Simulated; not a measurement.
# The complex V_Al-V_O in Al2O3 (R-3c) at charge −1, part 2 of 2

Wanted: the geometry of V_Al-V_O at charge −1 in Al2O3 (R-3c), and the states that it brings. We take a cell of 80 host atoms with 1 Al and 1 O taken out.

Plane-wave PAW DFT, PBEsol; relaxation and single points of a defect supercell at fixed charge in a uniform background.

So far: The structure; Relaxing the atoms, PBEsol.

### 3. Single point

Level of this step: plane-wave PAW DFT, PBEsol; single point of a charged defect supercell on the structure relaxed with PBEsol; PAW set soft_1.

Defect states can disperse in a cell of this size, so the energy is taken again at a 2×2×2 shifted mesh, on the relaxed structure. This run also reports how far each state near the gap is spread.

The sampling is now a 2×2×2 shifted mesh.

File qm1.point/input.yaml:

```yaml
crystal:
  checkpoint: "../qm1.relax.run"
  host: checkpoint
total_charge: -1
basis:
  ecutwfc: 420
  xc_grid: 2
hamiltonian:
  xc: pbesol
  pseudopotentials: { kind: paw, paw: { folder: soft_1 }, xc_functional: pbe }
kpoints:
  mp_grid: { grid: [2, 2, 2], shift: [0.5, 0.5, 0.5] }
scf:
  occupations: { method: fermi_dirac, width: 0.01 }
  max_iter: 80
output:
  forces: true
  eigenvalues: true
  charged_corrections:
    epsilon: [3.29, 3.29, 3.26]
    static_epsilon: [9.66, 9.66, 11.75]
    defect_position: [0.525512, 0.35197, 0.449054]
  eigenstates: { localisation: true }
  populations: true
  band_densities: [{ bands: [v1, v1] }, { bands: [c1, c1] }]
  write_density: true
  write_potential: true
  volumetric_format: npy
checkpoint:
  read: "../qm1.relax.run"
  write: "../qm1.point.run"
  compress: false
  write_wavefunctions: false
  write_every: 100000
```

On the command line:

```bash
dft run input.yaml --threads 4 --pin off --max-ram 7536MiB --backend cpu --events-out ev --progress --plain --runs-dir out
```

Numbers of over 12 decimals in the logs are rounded to 6 here.

The log of the run:

```text
[...]
crystal.checkpoint: the structure is that of <dir>, a `relax` run, at its step 6: its result, under pbesol at a charge of -1 e; 78 atoms read, 0 with a starting moment; crystal.structure_sha256 for this input is
[...]
Crystal: 78 atoms, lattice volume = 684.717 Å³
Basis set: ecut = 420 eV, 13355 PW (Γ), exchange–correlation on 144×144×144 points (8 copies of the dense FFT grid, shifted against one another)
Bands: 266, of which v1, the nominal top of the filled ones, is band 188 counted from 1 (187 counted from 0)
Symmetry: 1 space group operations
[...]
k-points: 4 of 8 (time reversal used)
[...]
iter 1 solved again at ethr=2.23e-7 eV; its pass at ethr=3.10e-3 eV (dr2=8.38e-4 eV) is discarded
[...]
SCF iter   6: F=-42728.098870 eV  HF=-42728.098870 eV  |F-HF|=6.09e-8  |Δ(HF+E_count)|=   1.80e-8  Δρ=2.56e-6  dr2=5.57e-8  ethr=2.66e-11  ⟨swp⟩=22.0  Hψ=9370  notcnv=0
SCF 1 converged in 6 iterations: F = -42728.098870 eV  dr2 = 5.57e-8
[...]
SCF converged after 6 iterations
Free energy (F): -42728.098870 eV
[...]
Internal energy: -42728.098870 eV  (E = F + TS)
E sigma→0 (E₀):  -42728.098870 eV
Fermi energy:    9.757234 eV
[...]
--- Forces (eV/Å), atoms counted from 1 ---
  atom   1  Al     0.00411407    -0.00075843     0.00221535
  atom   2  Al    -0.00363140    -0.00162175    -0.00539615
  [... 12 atoms left out ...]
  atom  15  O     -0.00319203    -0.00312541    -0.00116039
  [... 1 atom left out ...]
  atom  17  O     -0.00725368     0.00714673     0.00857682
  [... 1 atom left out ...]
  atom  19  O     -0.00446197     0.02356030    -0.01606699
  [... 5 atoms left out ...]
  atom  25  O      0.01230879    -0.00542640    -0.01305560
  [... 14 atoms left out ...]
  atom  40  Al    -0.00449731    -0.01884260    -0.00370089
  [... 5 atoms left out ...]
  atom  46  O     -0.00915831    -0.00773314     0.00979320
  [... 4 atoms left out ...]
  atom  51  Al    -0.00666197     0.00680578     0.01199865
  atom  52  Al     0.00560046     0.01652335    -0.01057818
  [... 2 atoms left out ...]
  atom  55  O     -0.01007935    -0.01306236     0.00459284
  [... 5 atoms left out ...]
  atom  61  Al     0.00436705    -0.00687790    -0.00180381
  [... 17 atoms left out ...]
  max |Σ_I F_I| component: 9.74e-5 eV/Å
[...]
F Makov-Payne    = n/a  (the rows are of the electrons' constant alone; dft place-levels tells what screens the charge)
[...]
--- Band table (eV) ---
[...]
[... further k-points left out ...]
--- Löwdin populations: 78 sites ---
  site symbol       q [e]
     0     Al      1.7503
     1     Al      1.7552
  [... 12 atoms left out ...]
    14      O      6.7626
  [... 1 atom left out ...]
    16      O      6.8139
  [... 1 atom left out ...]
    18      O      6.8307
  [... 5 atoms left out ...]
    24      O      6.8287
  [... 14 atoms left out ...]
    39     Al      1.7139
  [... 5 atoms left out ...]
    45      O      6.8265
  [... 4 atoms left out ...]
    50     Al      1.7054
    51     Al      1.7247
  [... 2 atoms left out ...]
    54      O      6.7783
  [... 5 atoms left out ...]
    60     Al      1.7375
  [... 17 atoms left out ...]
  spilling = 0.008106 (of n_electrons = 376.000000)
--- Band densities, each state counted as filled ---
  window                                       electrons  max residual (eV)  cut levels
  bands: [v1, v1]                               2.000000             3.3e-9           0
  bands: [c1, c1]                               2.000000             4.9e-4           0
```

The job ended after 1.8 min (4 threads of Arm Neoverse N1, shared host; peak memory 3.5 GiB; 6.9 min of CPU time).

Under PBEsol at a 2×2×2 shifted mesh the largest force component on this structure is 0.02 eV/Å.

States next to the filling edge at the first k-point, on the run's own zero (eigenstates.tsv). The participation number counts the atoms that a state is spread over, of 78; bands count from 0.

```csv
spin,band,energy (eV),occupation,participation,largest share on,share
both,182,7.045,2.00,30.1,O19,0.09
both,183,7.322,2.00,11.2,O17,0.18
both,184,7.502,2.00,6.5,O17,0.35
both,185,7.564,2.00,7.2,O46,0.32
both,186,7.716,2.00,4.4,O24,0.44
both,187,7.972,2.00,4.3,O19,0.36
both,188,11.540,0.00,10.1,Al40,0.23
both,189,13.736,0.00,71.7,Al40,0.03
both,190,14.856,0.00,28.6,Al51,0.11
both,191,15.094,0.00,21.6,Al40,0.14
both,192,15.650,0.00,25.2,Al52,0.13
```

Under PBEsol at the first k-point of a 2×2×2 shifted mesh, the highest filled state is spread over 4 of 78 atoms, and the lowest empty one, 3.57 eV above it, is spread over 10 of 78 atoms.

Valence electrons by atom (Löwdin), nearest atoms first, with the excess over far atoms of the same element, which can also hold differences between inequivalent host sites (the log counts sites from 0):

```csv
atom,distance from the centre (Å),electrons,excess
O17,2.25,6.814,0.035
O46,2.27,6.826,0.048
Al51,2.34,1.705,-0.048
O19,2.37,6.831,0.052
O25,2.37,6.829,0.050
O15,2.65,6.763,-0.016
Al40,2.71,1.714,-0.039
Al52,2.84,1.725,-0.028
```

Smooth density of the highest filled band in the bc plane at fractional x = 0.526, through the centre, with atoms of O and Al within 0.45 Å of it.

Ten steps, logarithmic in the rise over the least value, from '_' (0.00 Å⁻³) to '@' (0.27 Å⁻³), each cell a mean:
```
______________________________________________......______
__________________________________________________________
__________________________________________________________
__________________________________________________________
__________________......________________________..________
__________________..----..______________________::::______
__________________..====..________________________....____
__________________..==++--________________________....____
____________________..::::..______________________________
__________________________________________________________
__________________________________________________________
__________________________________________________________
__________________________________________________________
____________________________......________________________
__________________________::--====--..____________________
________________..::..____::==**##**==..__________________
________________::==++--....==##@@@@**..______..__________
__________________==####==__::++%%@@##==--..__::==--::..__
________________::==####++::__..::::%%@@%%++::..==++==--..
________________..--**##--..______::**@@%%**==....--::::..
__________________..--++==..______..==****++--..__________
____________________..::::..________..----::..____________
____________________________________________..::..________
____________________________________________..----..______
```
Columns run along b (10.3 Å), rows up along c (10.3 Å). Atoms in or near the plane, at fractional coordinates: O at (0.13, 0.28), O at (0.13, 0.77), O at (0.64, 0.26), O at (0.62, 0.78), Al at (0.08, 0.08), O at (0.37, 0.21), Al at (0.06, 0.58), O at (0.37, 0.71), Al at (0.56, 0.10), O at (0.88, 0.22), Al at (0.57, 0.57), O at (0.87, 0.73).

Smooth density of the lowest empty band in the bc plane at fractional x = 0.526, through the centre, with atoms of O and Al within 0.45 Å of it.

Ten steps, logarithmic in the rise over the least value, from '_' (0.00 × 1e-2 Å⁻³) to '@' (7.53 × 1e-2 Å⁻³), each cell a mean:
```
..__________________________________________________......
::..________________________________________________..::::
--::..__________..::::::..__________________________..::--
--::..__________..--====--..__________________________::::
....__::..________::++++==--..__....____________________..
__::**%%##--____----++##++==::__::::____________..::..____
__::**@@@@**....::##@@%%++--::..__....__________..::::..__
__..::==**==--++==--%%@@**......__________________........
......--++++**####**==++++--____________________________..
..::::==##%%%%%%%%%%**==::..____________________________..
__....--##@@@@@@@@%%%%**++::______________________________
______::++%%@@@@@@%%%%##**==::____________________________
________--++##%%%%%%%%##**++--..__________________________
__________::==**########**++==::__________________________
____________..--==++****++++==::__________________________
________________..::--======::..__..______________________
________________::==--::..::..__--==::____________________
________________..++##**--______--++==__________::..______
__________________::**##==..______::......______::::..____
________________..::++**==..__________......______....____
__________________..--====::____________....______________
____________________..::::::..____________________________
________________________........__________________________
__________________________________________________________
```
Columns run along b (10.3 Å), rows up along c (10.3 Å). Atoms in or near the plane, at fractional coordinates: O at (0.13, 0.28), O at (0.13, 0.77), O at (0.64, 0.26), O at (0.62, 0.78), Al at (0.08, 0.08), O at (0.37, 0.21), Al at (0.06, 0.58), O at (0.37, 0.71), Al at (0.56, 0.10), O at (0.88, 0.22), Al at (0.57, 0.57), O at (0.87, 0.73).

Electrostatic potential energy in the bc plane at fractional x = 0.526, through the centre, with atoms of O and Al within 0.45 Å of it. With pseudopotentials it is smooth inside the atoms' cores, unlike the true potential.

Ten even steps from '0' (-26 eV) to '9' (15 eV), each cell a mean:
```
99988788766789999988888767899
99999988875568999999998755678
99999999875557899999999865568
88899899987656888899999886567
86457888866777873368888546777
86102788710278883016887200478
77510588720017877314888600047
55565788872004655677888862036
56657889998656645557899998776
57975789999998756755889999987
75674689999999865664688899998
87654688999999987555688788999
99887889999999999877788767899
99999999999999999999888765678
99999999999999999999999865568
88899999999999999999999886567
86347888877999996468888756777
86103788610389995004788500278
77622688720027777301688710027
55567888872005555555788872016
55656889998767568657899998767
65775689999999757865899999998
86565578899999875554788899999
98755578778999998656788788999
```
Columns run along b (10.3 Å; values clipped at the 3rd and 97th percentile), rows up along c (10.3 Å). Atoms in or near the plane, at fractional coordinates: O at (0.13, 0.28), O at (0.13, 0.77), O at (0.64, 0.26), O at (0.62, 0.78), Al at (0.08, 0.08), O at (0.37, 0.21), Al at (0.06, 0.58), O at (0.37, 0.71), Al at (0.56, 0.10), O at (0.88, 0.22), Al at (0.57, 0.57), O at (0.87, 0.73).

From the caveats of place-levels on the PBEsol run of this state at a 2×2×2 shifted mesh, each cut to its opening words:

- charge −1: it parts from the run at its places by a charge that spreads by about 2.1 Å along one vector (1.4 Å or more is wide), by its potential at epsilon [3.29, 3.29, [...]
- charge −1: its displacements don't fall off away from the defect: farther atoms stand 0.032 Å off the host's places

### 4. Outcome

```yaml
charge: −1
total_moment: none, the run has no spin polarisation
energy_gained_in_the_first_finished_relaxation_of_this_state_as_set_up: 5.64 eV, from the randomly displaced start
largest_displacement_from_the_ideal_sites: 0.26 Å
atoms_nearest_to_the_centre: O 2.25, O 2.27, Al 2.34, O 2.37, O 2.37, O 2.65, Al 2.71 Å
highest_filled_state_at_the_first_k_point: spread over 4 of 78 atoms
lowest_empty_state_at_the_first_k_point: 3.57 eV above it, spread over 10 of 78 atoms
```

What this shows: At charge −1 the cell relaxes by 5.64 eV from its start (a figure that depends in part on that start) in its first finished relaxation; after the last one (PBEsol) atoms stand up to 0.26 Å from the ideal sites; at the first k-point the highest filled state is spread over 4 of 78 atoms and the lowest empty one lies 3.57 eV above it. place-levels (PBEsol) holds charge −1 at 0 μB (lowest) and 2 μB (2.97 eV over the lowest), and puts (0/−1) at 0.92 eV and (−1/−2) at 4.27 eV above the valence top, with a gap of 6.04 eV. The energy fell by 5.638 eV from the randomly displaced start; against the sites as typed, Al40 ends farthest off, by 0.26 Å, once the mean shift is taken out. Against a neutral run at the same places, place-levels reads the difference in charge as wide (2.13 Å where it is widest against the cell, wide from 1.36 Å); the carrier so read can be that of either run. Keep in mind: PBEsol makes the gap too small and tends to spread out bound carriers.

[Logs are printed without paths, hosts, clocks, repeated set-up lines and the standing remarks that a program may print on its own settings, such as how far it seeks lower states.]

[Hosts, paths, dates, database ids (printed as entryN), source tags and the programs' standing remarks are cut or masked in the printed files.]

[A defect's name tells the site on which it was built; relaxed atoms can leave that site.]

[For some hosts the program warned that the k-mesh of the response run may be too coarse for force constants and the static dielectric constant; such warnings are not shown here.]
